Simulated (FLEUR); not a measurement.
Computed results, one entry a study.

### Magnetic state of Mn3GeC from several starts

Symmetry: Pm-3m, No. 221, cubic system. The conventional cell has a = 3.793 Å, b = 3.793 Å, c = 3.793 Å, α = 90.00°, β = 90.00°, γ = 90.00°. Mn has 2 C at 1.90 Å and 8 Mn at 2.68 Å and 4 Ge at 2.68 Å nearest. Nearest to Ge lie 12 Mn at 2.68 Å. Nearest to C lie 6 Mn at 1.90 Å. Farther neighbours are not listed.

```xyz
5
Lattice="3.7934 0.0000 0.0000 0.0000 3.7934 0.0000 0.0000 0.0000 3.7934" Properties=species:S:1:pos:R:3 pbc="T T T"
Mn    1.8967    0.0000    1.8967
Mn    0.0000    1.8967    1.8967
Mn    1.8967    1.8967    0.0000
Ge    0.0000    0.0000    0.0000
C     1.8967    1.8967    1.8967
```

- method: PBE; all-electron FLAPW, Dirac cores, scalar-relativistic bands
- program: FLEUR MaX-R8.1
- settings of one run: kmax 4.4 1/bohr, gmax 13.2 1/bohr, muffin tin radii Mn: 2.23, Ge: 2.71, C: 1.26 bohr, lmax Mn: [8, 6], Ge: [10, 8], C: [6, 4], hist occupations, smearing width 0.08 eV, mixer Anderson, mixing 0.05, max iterations 90, stop 2.00e-5 me/bohr³, collinear spin, 8×8×8 k-mesh, mesh matched on, starting moments 3.5 3.5 3.5 0 0 μB
- cost: 3 runs, 4.5 min in all on 4 MPI ranks of Intel Xeon 6975P-C (Granite Rapids), shared host (the runs of this entry)
- notes: The run is spin-polarised, with a total moment of 3.00 μB a cell. This is the lowest of 3 finished starts, no proof of the ground state.
- lowest state found: ferromagnetic (initial ferro +++)
- largest site spin moment: 1.06 μB
- next finished state: ferrimagnetic, 34.9 meV a seeded atom higher
- energy gained by spin polarisation: 135 meV a seeded atom

The lowest state found is ferromagnetic, reached from the start ferro +++, with moments up to 1.06 μB. The next finished state costs 35 meV a seeded atom.

[Logs and program files are shortened in this print: banners, set-up blocks, solver, clock and traceback lines can be left out without a mark of their own.]

[Logs are printed without paths, hosts, clocks, repeated set-up lines and the standing remarks that a program may print on its own settings, such as how far it seeks lower states.]

[Hosts, paths, dates, database ids (printed as entryN), source tags and the programs' standing remarks are cut or masked in the printed files.]

[Where a cell is said to come from a database of computed structures, the database is the Materials Project.]
